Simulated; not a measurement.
# I_F (0) in a 72-atom cell of MgF2 (P4_2/mnm)

Wanted: the geometry of I_F at charge 0 in MgF2 (P4_2/mnm), and the states that it brings. We take a cell of 72 host atoms with 1 F taken out and 1 I put in.

Main program and level: unnamed code; plane-wave PAW DFT, PBEsol; relaxation and single points of a defect supercell.

### Step 1. Starting point

The cell holds 72 atoms: 24 Mg, 47 F and 1 I. Its edges and angles: a = 9.279 Å, b = 9.279 Å, c = 9.191 Å, α = 90.0°, β = 90.0°, γ = 90.0°. It derives from MgF2 (space group P4_2/mnm). Nearest the centre at fractional (0.402, 0.598, 0.500): I28 at 0.00 Å, Mg25 at 1.99 Å, Mg62 at 2.00 Å, Mg68 at 2.00 Å, F48 at 2.58 Å, F29 at 2.82 Å, F15 at 2.82 Å, F35 at 2.82 Å.

Screening for the image-charge correction: ε∞ = (2.03, 2.03, 2.06), ε0 = (5.73, 5.73, 4.84), from a response run on this crystal (DFPT, PBEsol) at that run's own cell.

The cell's shortest repeat is 9.2 Å.

### Step 2. Geometry, PBEsol

Each atom starts 0.05 Å or so off its site in a random direction: a symmetric start keeps its symmetry, and would miss off-centre moves and Jahn–Teller distortions. Forces are taken at one point at (¼, ¼, ¼).

The input, q0.relax/input.yaml:

```yaml
crystal:
  lattice:
    - [9.27873723, 0.0, 0.0]
    - [0.0, 9.27873723, 0.0]
    - [0.0, 0.0, 9.19092355]
  atoms:
    - { symbol: Mg, position: [0.25, 0.25, 0.16666667] }
    - { symbol: Mg, position: [0.0, 0.0, 0.0] }
    - { symbol: F, position: [0.34826869, 0.34826869, 0.0] }
    - { symbol: F, position: [0.40173131, 0.09826869, 0.16666667] }
    - { symbol: F, position: [0.15173131, 0.15173131, 0.0] }
    - { symbol: F, position: [0.09826869, 0.40173131, 0.16666667] }
    - { symbol: Mg, position: [0.25, 0.25, 0.5] }
    - { symbol: Mg, position: [0.0, 0.0, 0.33333333] }
    - { symbol: F, position: [0.34826869, 0.34826869, 0.33333333] }
    - { symbol: F, position: [0.40173131, 0.09826869, 0.5] }
    - { symbol: F, position: [0.15173131, 0.15173131, 0.33333333] }
    - { symbol: F, position: [0.09826869, 0.40173131, 0.5] }
    - { symbol: Mg, position: [0.25, 0.25, 0.83333333] }
    - { symbol: Mg, position: [0.0, 0.0, 0.66666667] }
    - { symbol: F, position: [0.34826869, 0.34826869, 0.66666667] }
    - { symbol: F, position: [0.40173131, 0.09826869, 0.83333333] }
    - { symbol: F, position: [0.15173131, 0.15173131, 0.66666667] }
    - { symbol: F, position: [0.09826869, 0.40173131, 0.83333333] }
    - { symbol: Mg, position: [0.25, 0.75, 0.16666667] }
    - { symbol: Mg, position: [0.0, 0.5, 0.0] }
    - { symbol: F, position: [0.34826869, 0.84826869, 0.0] }
    - { symbol: F, position: [0.40173131, 0.59826869, 0.16666667] }
    - { symbol: F, position: [0.15173131, 0.65173131, 0.0] }
    - { symbol: F, position: [0.09826869, 0.90173131, 0.16666667] }
    - { symbol: Mg, position: [0.25, 0.75, 0.5] }
    - { symbol: Mg, position: [0.0, 0.5, 0.33333333] }
    - { symbol: F, position: [0.34826869, 0.84826869, 0.33333333] }
    - { symbol: I, position: [0.40173131, 0.59826869, 0.5] }
    - { symbol: F, position: [0.15173131, 0.65173131, 0.33333333] }
    - { symbol: F, position: [0.09826869, 0.90173131, 0.5] }
    - { symbol: Mg, position: [0.25, 0.75, 0.83333333] }
    - { symbol: Mg, position: [0.0, 0.5, 0.66666667] }
    - { symbol: F, position: [0.34826869, 0.84826869, 0.66666667] }
    - { symbol: F, position: [0.40173131, 0.59826869, 0.83333333] }
    - { symbol: F, position: [0.15173131, 0.65173131, 0.66666667] }
    - { symbol: F, position: [0.09826869, 0.90173131, 0.83333333] }
    - { symbol: Mg, position: [0.75, 0.25, 0.16666667] }
    - { symbol: Mg, position: [0.5, 0.0, 0.0] }
    - { symbol: F, position: [0.84826869, 0.34826869, 0.0] }
    - { symbol: F, position: [0.90173131, 0.09826869, 0.16666667] }
    - { symbol: F, position: [0.65173131, 0.15173131, 0.0] }
    - { symbol: F, position: [0.59826869, 0.40173131, 0.16666667] }
    - { symbol: Mg, position: [0.75, 0.25, 0.5] }
    - { symbol: Mg, position: [0.5, 0.0, 0.33333333] }
    - { symbol: F, position: [0.84826869, 0.34826869, 0.33333333] }
    - { symbol: F, position: [0.90173131, 0.09826869, 0.5] }
    - { symbol: F, position: [0.65173131, 0.15173131, 0.33333333] }
    - { symbol: F, position: [0.59826869, 0.40173131, 0.5] }
    - { symbol: Mg, position: [0.75, 0.25, 0.83333333] }
    - { symbol: Mg, position: [0.5, 0.0, 0.66666667] }
    - { symbol: F, position: [0.84826869, 0.34826869, 0.66666667] }
    - { symbol: F, position: [0.90173131, 0.09826869, 0.83333333] }
    - { symbol: F, position: [0.65173131, 0.15173131, 0.66666667] }
    - { symbol: F, position: [0.59826869, 0.40173131, 0.83333333] }
    - { symbol: Mg, position: [0.75, 0.75, 0.16666667] }
    - { symbol: Mg, position: [0.5, 0.5, 0.0] }
    - { symbol: F, position: [0.84826869, 0.84826869, 0.0] }
    - { symbol: F, position: [0.90173131, 0.59826869, 0.16666667] }
    - { symbol: F, position: [0.65173131, 0.65173131, 0.0] }
    - { symbol: F, position: [0.59826869, 0.90173131, 0.16666667] }
    - { symbol: Mg, position: [0.75, 0.75, 0.5] }
    - { symbol: Mg, position: [0.5, 0.5, 0.33333333] }
    - { symbol: F, position: [0.84826869, 0.84826869, 0.33333333] }
    - { symbol: F, position: [0.90173131, 0.59826869, 0.5] }
    - { symbol: F, position: [0.65173131, 0.65173131, 0.33333333] }
    - { symbol: F, position: [0.59826869, 0.90173131, 0.5] }
    - { symbol: Mg, position: [0.75, 0.75, 0.83333333] }
    - { symbol: Mg, position: [0.5, 0.5, 0.66666667] }
    - { symbol: F, position: [0.84826869, 0.84826869, 0.66666667] }
    - { symbol: F, position: [0.90173131, 0.59826869, 0.83333333] }
    - { symbol: F, position: [0.65173131, 0.65173131, 0.66666667] }
    - { symbol: F, position: [0.59826869, 0.90173131, 0.83333333] }
  host:
    repeats: [2, 2, 3]
    atoms:
      - { symbol: Mg, position: [0.5, 0.5, 0.5] }
      - { symbol: Mg, position: [0.0, 0.0, 0.0] }
      - { symbol: F, position: [0.69653738, 0.69653738, 0.0] }
      - { symbol: F, position: [0.80346262, 0.19653738, 0.5] }
      - { symbol: F, position: [0.30346262, 0.30346262, 0.0] }
      - { symbol: F, position: [0.19653738, 0.80346262, 0.5] }
basis:
  ecutwfc: 420
  xc_grid: 2
hamiltonian:
  xc: pbesol
  pseudopotentials: { kind: paw, paw: { folder: soft_1 }, xc_functional: pbe }
kpoints:
  mp_grid: { grid: [1, 1, 1], shift: [0.25, 0.25, 0.25] }
scf:
  occupations: { method: fixed }
  max_iter: 100
output:
  forces: true
  charged_corrections:
    epsilon: [2.03, 2.03, 2.06]
    static_epsilon: [5.73, 5.73, 4.84]
    defect_position: [0.401731, 0.598269, 0.5]
relax:
  f_tol: 0.02
  max_steps: 80
  random_displacement: { amplitude: 0.05, seed: 9944 }
checkpoint:
  write: "../q0.relax.run"
  compress: false
  write_wavefunctions: true
  write_every: 100000
```

The run is started by

```bash
$ dft run input.yaml --threads 4 --pin off --max-ram 7536MiB --backend cpu --events-out ev --progress --plain --runs-dir out
```

Numbers of over 12 decimals in the logs are rounded to 6 here.

Output:

```text
[... repeated set-up lines and file paths are left out, and long positions are rounded to six places ...]
Engine: dft, aarch64-unknown-linux-gnu
Pseudopotentials: kind: paw
Pseudopotential: Mg, paw, valence charge 10, recommended cutoff 420 eV (normal), soft_1/Mg.paw
Pseudopotential: F, paw, valence charge 7, recommended cutoff 420 eV (normal), soft_1/F.paw
Pseudopotential: I, paw, valence charge 17, recommended cutoff 420 eV (normal), soft_1/I.paw
Functional definition: PBEsol
  exchange = pbesol_x
  correlation = pbesol_c
Crystal: 72 atoms, lattice volume = 791.292 Å³
Basis set: ecut = 420 eV, 15483 PW (Γ), exchange–correlation on 128×128×128 points (8 copies of the dense FFT grid, shifted against one another)
Bands: 365, of which v1, the nominal top of the filled ones, is band 293 counted from 1 (292 counted from 0)
Symmetry: 1 space group operations
k-points: 1
Non-local potential: Mg, projectors of the file, l = 0: 3, l = 1: 2, l = 2: 1
Non-local potential: F, projectors of the file, l = 0: 2, l = 1: 2, l = 2: 1
Non-local potential: I, projectors of the file, l = 0: 2, l = 1: 2, l = 2: 2, l = 3: 1
PAW form: soft (Blöchl's): semilocal exchange-correlation on the pseudo side does not see the compensation charge
PAW frozen core: Mg, regenerated for the run's functional, and the local potential with it (the file was generated under x = pbe(κ = 0.804, μ = 0.219515), c = pbe(β = 0.066725))
PAW frozen core: F, regenerated for the run's functional, and the local potential with it (the file was generated under x = pbe(κ = 0.804, μ = 0.219515), c = pbe(β = 0.066725))
PAW frozen core: I, regenerated for the run's functional, and the local potential with it (the file was generated under x = pbe(κ = 0.804, μ = 0.219515), c = pbe(β = 0.066725))
PAW one-centre angular grid: Mg, 110 points (default); XC on 64 Gauss nodes
PAW one-centre angular grid: F, 110 points (default); XC on 64 Gauss nodes
PAW one-centre angular grid: I, 590 points (default); XC on 64 Gauss nodes
Initial density: superposition of atomic densities (chi_scale 0.1, normalization cell, long waves kept (reshape's long-wave potential 0.79 eV rms))
Initial wavefunctions: pseudopotential atomic-orbital guess
Functional: x = pbesol(κ = 0.804, μ = 0.123457), c = pbesol(β = 0.046)
SCF iter   1: F=—  HF=-91081.984230 eV  |F-HF|=—  |Δ(HF+E_count)|=         —  Δρ=1.22e-1  dr2=9.47e1  ethr=3.10e-3  ⟨swp⟩=6.0  Hψ=1102  notcnv=0  defer=68
preconditioner: auto → Resta (q_TF=auto, 2.595 Å⁻¹)  ε∞=3.1  [insulator: Δε(μ)=4.933 eV  Ē_g=17.934 eV  n_scr=250 (ndim 8)  ℏωp=25.9 eV  f_vac=0.004  ε∞_Penn≈3.1]
SCF iter   2: F=—  HF=-91053.535024 eV  |F-HF|=—  |Δ(HF+E_count)|=    2.84e1  Δρ=4.91e-2  dr2=1.98e1  ethr=3.10e-3  ⟨swp⟩=4.0  Hψ=701  notcnv=0  defer=66
SCF iter   3: F=—  HF=-91048.918887 eV  |F-HF|=—  |Δ(HF+E_count)|=    4.62e0  Δρ=1.93e-2  dr2=3.87e0  ethr=3.10e-3  ⟨swp⟩=3.0  Hψ=542  notcnv=0  defer=68
SCF iter   4: F=—  HF=-91047.846628 eV  |F-HF|=—  |Δ(HF+E_count)|=    1.07e0  Δρ=4.45e-3  dr2=1.88e-1  ethr=6.61e-4  ⟨swp⟩=3.0  Hψ=542  notcnv=0  defer=70
SCF iter   5: F=—  HF=-91047.864623 eV  |F-HF|=—  |Δ(HF+E_count)|=   1.80e-2  Δρ=1.87e-3  dr2=1.93e-2  ethr=3.21e-5  ⟨swp⟩=3.0  Hψ=664  notcnv=0  defer=70
SCF iter   6: F=—  HF=-91047.873083 eV  |F-HF|=—  |Δ(HF+E_count)|=   8.46e-3  Δρ=1.29e-3  dr2=7.40e-3  ethr=3.29e-6  ⟨swp⟩=3.0  Hψ=570  notcnv=0  defer=70
SCF iter   7: F=—  HF=-91047.873816 eV  |F-HF|=—  |Δ(HF+E_count)|=   7.33e-4  Δρ=1.79e-4  dr2=1.85e-4  ethr=1.26e-6  ⟨swp⟩=2.0  Hψ=491  notcnv=0  defer=70
SCF iter   8: F=—  HF=-91047.874084 eV  |F-HF|=—  |Δ(HF+E_count)|=   2.68e-4  Δρ=5.41e-5  dr2=1.58e-5  ethr=3.16e-8  ⟨swp⟩=2.0  Hψ=567  notcnv=0  defer=70
SCF iter   9: F=-91047.874092 eV  HF=-91047.874093 eV  |F-HF|=4.46e-7  |Δ(HF+E_count)|=   8.66e-6  Δρ=2.27e-5  dr2=2.53e-6  ethr=1.71e-9  ⟨swp⟩=4.0  Hψ=1165  notcnv=0
SCF 1 converged in 9 iterations: F = -91047.874092 eV  dr2 = 2.53e-6
  greatest PAW one-centre occupation: 1.001 electrons in one spin orbital (limit 2), on the Mg atom at site 24 (counted from 0), in its partial waves of l = 1
relax step   1: F+E_penalty+E_count = -91047.87409221 eV  Δ(F+E_penalty+E_count) = +0.000e0 eV  max|allowed force component| = 1.177e1 eV/Å  Δτ_max = 0.0000 Å  (9 SCF iters, dr2 threshold 1.00e-5 eV, accepted)
[... the SCF cycles and remarks between the steps are left out from here to the last step ...]
relax step   2: F+E_penalty+E_count = -91053.51238602 eV  Δ(F+E_penalty+E_count) = -5.638e0 eV  max|allowed force component| = 5.701e0 eV/Å  Δτ_max = 0.1944 Å  (5 SCF iters, dr2 threshold 1.00e-4 eV, accepted)
relax step   3: F+E_penalty+E_count = -91056.77902330 eV  Δ(F+E_penalty+E_count) = -3.267e0 eV  max|allowed force component| = 2.635e0 eV/Å  Δτ_max = 0.2000 Å  (6 SCF iters, dr2 threshold 1.00e-4 eV, accepted)
relax step   4: F+E_penalty+E_count = -91057.76277240 eV  Δ(F+E_penalty+E_count) = -9.837e-1 eV  max|allowed force component| = 2.231e-1 eV/Å  Δτ_max = 0.2000 Å  (6 SCF iters, dr2 threshold 1.00e-4 eV, accepted)
relax step   5: F+E_penalty+E_count = -91057.82690701 eV  Δ(F+E_penalty+E_count) = -6.413e-2 eV  max|allowed force component| = 7.936e-2 eV/Å  Δτ_max = 0.2000 Å  (7 SCF iters, dr2 threshold 3.11e-6 eV, accepted)
relax step   6: F+E_penalty+E_count = -91057.83824505 eV  Δ(F+E_penalty+E_count) = -1.134e-2 eV  max|allowed force component| = 3.073e-2 eV/Å  Δτ_max = 0.0819 Å  (8 SCF iters, accepted)
SCF iter   1: F=—  HF=-91057.839125 eV  |F-HF|=—  |Δ(HF+E_count)|=         —  Δρ=1.26e-3  dr2=6.89e-3  ethr=1.52e-5  ⟨swp⟩=6.0  Hψ=775  notcnv=0  defer=70
SCF iter   2: F=—  HF=-91057.837782 eV  |F-HF|=—  |Δ(HF+E_count)|=   1.34e-3  Δρ=6.10e-4  dr2=1.42e-3  ethr=1.18e-6  ⟨swp⟩=2.0  Hψ=660  notcnv=0  defer=70
SCF iter   3: F=—  HF=-91057.837627 eV  |F-HF|=—  |Δ(HF+E_count)|=   1.55e-4  Δρ=1.11e-4  dr2=4.99e-5  ethr=2.42e-7  ⟨swp⟩=2.0  Hψ=587  notcnv=0  defer=70
SCF iter   4: F=—  HF=-91057.839311 eV  |F-HF|=—  |Δ(HF+E_count)|=   1.68e-3  Δρ=5.82e-5  dr2=1.41e-5  ethr=8.52e-9  ⟨swp⟩=2.0  Hψ=587  notcnv=0  defer=70
SCF iter   5: F=—  HF=-91057.839308 eV  |F-HF|=—  |Δ(HF+E_count)|=   3.38e-6  Δρ=1.10e-5  dr2=5.68e-7  ethr=2.40e-9  ⟨swp⟩=2.0  Hψ=489  notcnv=0  defer=70
SCF iter   6: F=-91057.839308 eV  HF=-91057.839308 eV  |F-HF|=5.46e-9  |Δ(HF+E_count)|=   3.30e-7  Δρ=2.90e-6  dr2=4.62e-8  ethr=1.71e-11  ⟨swp⟩=4.0  Hψ=1224  notcnv=0
SCF 7 converged in 6 iterations: F = -91057.839308 eV  dr2 = 4.62e-8
relax step   7: F+E_penalty+E_count = -91057.83930814 eV  Δ(F+E_penalty+E_count) = -1.063e-3 eV  max|allowed force component| = 5.976e-3 eV/Å  Δτ_max = 0.0159 Å  (6 SCF iters, accepted)
NSCF: frozen V_eff on 1 k-points
the band table was solved once a step of the walk had ended and its energy, with any forces and stress, was formed, with the checks that follow a solve (1544 applications of the Hamiltonian). They found nothing against the state; [...]
SCF converged after 6 iterations
Free energy (F): -91057.839308 eV
Harris-Foulkes:  -91057.839308 eV  (|F-HF|=5.46e-9)
Internal energy: -91057.839308 eV  (E = F + TS)
E sigma→0 (E₀):  -91057.839308 eV
Fermi energy:    4.902364 eV
--- Per-component energies (eV) ---
  E_band       = -9979.392434
  E_kinetic    = 11228.997763
  E_local      = -66864.967686  (includes V_loc(G=0)·N_el)
  E_nonlocal   = 8924.273853
  E_hartree    = 23544.443914
  E_xc         = -4345.850056
  E_vxc        = -5586.359315  (∫ρ·V_xc dr)
  E_paw        = -20982.472985  (= ΣΔE_a)
  E_vpaw       = -4770.262300  (= ΣTr[D̂ρ^β])
  E_aug_tail   = 0.026484  (compensation charges beyond the density's cutoff)
  E_ewald      = -42566.110232
  E_core_change = 3.819637  (= ΣΔE_core)
  E_smearing   = -0.000000  (= −TS)
  E_closure    = -0.000000  (closes the sum)
  Σ components = -91057.839308   (vs F -91057.839308, Δ=0.00e0)
--- Forces (eV/Å), atoms counted from 1 ---
  atom   1  Mg    -0.00095460    -0.00082486    -0.00061108
  atom   2  Mg     0.00099793     0.00274087    -0.00009138
  [... 12 atoms left out ...]
  atom  15  F     -0.00054557     0.00236795    -0.00116254
  [... 9 atoms left out ...]
  atom  25  Mg     0.00052903    -0.00267031    -0.00006106
  [... 2 atoms left out ...]
  atom  28  I      0.00460802    -0.00064047     0.00013336
  atom  29  F      0.00231163     0.00009825    -0.00044532
  [... 3 atoms left out ...]
  atom  33  F     -0.00070528     0.00164663     0.00182731
  [... 1 atom left out ...]
  atom  35  F      0.00224380    -0.00000139     0.00036877
  [... 12 atoms left out ...]
  atom  48  F     -0.00262874     0.00362164     0.00018485
  [... 13 atoms left out ...]
  atom  62  Mg     0.00156347    -0.00038307    -0.00042237
  [... 5 atoms left out ...]
  atom  68  Mg     0.00142511    -0.00049520     0.00063277
  [... 2 atoms left out ...]
  atom  71  F      0.00206117    -0.00159155     0.00099996
  [... 1 atom left out ...]
  max |Σ_I F_I| component: 9.43e-5 eV/Å
--- Band table (eV) ---
  k-point 0: bands = ["-68.0849", "-67.9933", "-67.9930", "-67.9900", [... 357 left out ...] "18.2048", "18.2542", "18.2776", "18.3217"]
--- Relaxed structure (7 steps of the walk, 7 accepted, 0 SCFs on fresh bases) ---
  F+E_penalty+E_count = -91057.83930814 eV   max|allowed force component| = 5.976e-3 eV/Å
  atoms:
    - { symbol: Mg, position: [0.250152, 0.246540, 0.165972] }
    - { symbol: Mg, position: [0.000227, -0.003171, 0.000493] }
    [... 12 atoms left out ...]
    - { symbol: F, position: [0.353563, 0.341031, 0.670545] }
    [... 9 atoms left out ...]
    - { symbol: Mg, position: [0.196349, 0.773710, 0.500509] }
    [... 2 atoms left out ...]
    - { symbol: I, position: [0.433200, 0.653900, 0.500478] }
    - { symbol: F, position: [0.137245, 0.660488, 0.329614] }
    [... 3 atoms left out ...]
    - { symbol: F, position: [0.316951, 0.880581, 0.674548] }
    [... 1 atom left out ...]
    - { symbol: F, position: [0.137224, 0.660497, 0.671391] }
    [... 12 atoms left out ...]
    - { symbol: F, position: [0.599117, 0.383081, 0.500491] }
    [... 13 atoms left out ...]
    - { symbol: Mg, position: [0.522767, 0.469557, 0.315848] }
    [... 5 atoms left out ...]
    - { symbol: Mg, position: [0.522742, 0.469560, 0.685132] }
    [... 2 atoms left out ...]
    - { symbol: F, position: [0.683550, 0.622926, 0.679421] }
    [... 1 atom left out ...]
```

Elapsed: 85 s, on 4 threads of Arm Neoverse V2, shared host; peak memory 1.8 GiB.

Step by step:

| step | energy less that of the first step (eV) | largest force component (eV/Å) |
| --- | --- | --- |
| 1 | 0.0000 | 11.7709 |
| 2 | -5.6383 | 5.7014 |
| 3 | -8.9049 | 2.6349 |
| 4 | -9.8887 | 0.2231 |
| 5 | -9.9528 | 0.0794 |
| 6 | -9.9642 | 0.0307 |
| 7 | -9.9652 | 0.0060 |

The atoms that moved most (Å, from the sites as typed, ahead of the random displacement, the mean shift of all atoms taken out):

| atom | dx | dy | dz | length |
| --- | --- | --- | --- | --- |
| I28 | 0.294 | 0.519 | 0.000 | 0.597 |
| Mg25 | -0.496 | 0.223 | 0.000 | 0.544 |
| F27 | -0.289 | 0.303 | -0.068 | 0.424 |
| F33 | -0.289 | 0.303 | 0.068 | 0.424 |
| F65 | 0.297 | -0.264 | -0.113 | 0.413 |
| F71 | 0.297 | -0.264 | 0.113 | 0.413 |
| Mg62 | 0.213 | -0.279 | -0.165 | 0.388 |
| Mg68 | 0.213 | -0.279 | 0.165 | 0.388 |

The largest force component ends at 0.0060 eV/Å, within the tolerance of 0.02 eV/Å. The energy fell by 9.97 eV, counted from the randomly displaced start.

Neighbours of I28 at the end:

| atom | distance (Å) |
| --- | --- |
| Mg25 | 2.463 |
| Mg62 | 2.549 |
| Mg68 | 2.549 |
| F33 | 2.854 |
| F27 | 2.854 |
| F71 | 2.861 |
| F65 | 2.861 |
| F66 | 2.938 |
| F48 | 2.947 |

[end of part 1 of 2]

[Logs are printed without paths, hosts, clocks, repeated set-up lines and the standing remarks that a program may print on its own settings, such as how far it seeks lower states.]

[Hosts, paths, dates, database ids (printed as entryN), source tags and the programs' standing remarks are cut or masked in the printed files.]

[A defect's name tells the site on which it was built; relaxed atoms can leave that site.]

[For some hosts the program warned that the k-mesh of the response run may be too coarse for force constants and the static dielectric constant; such warnings are not shown here.]
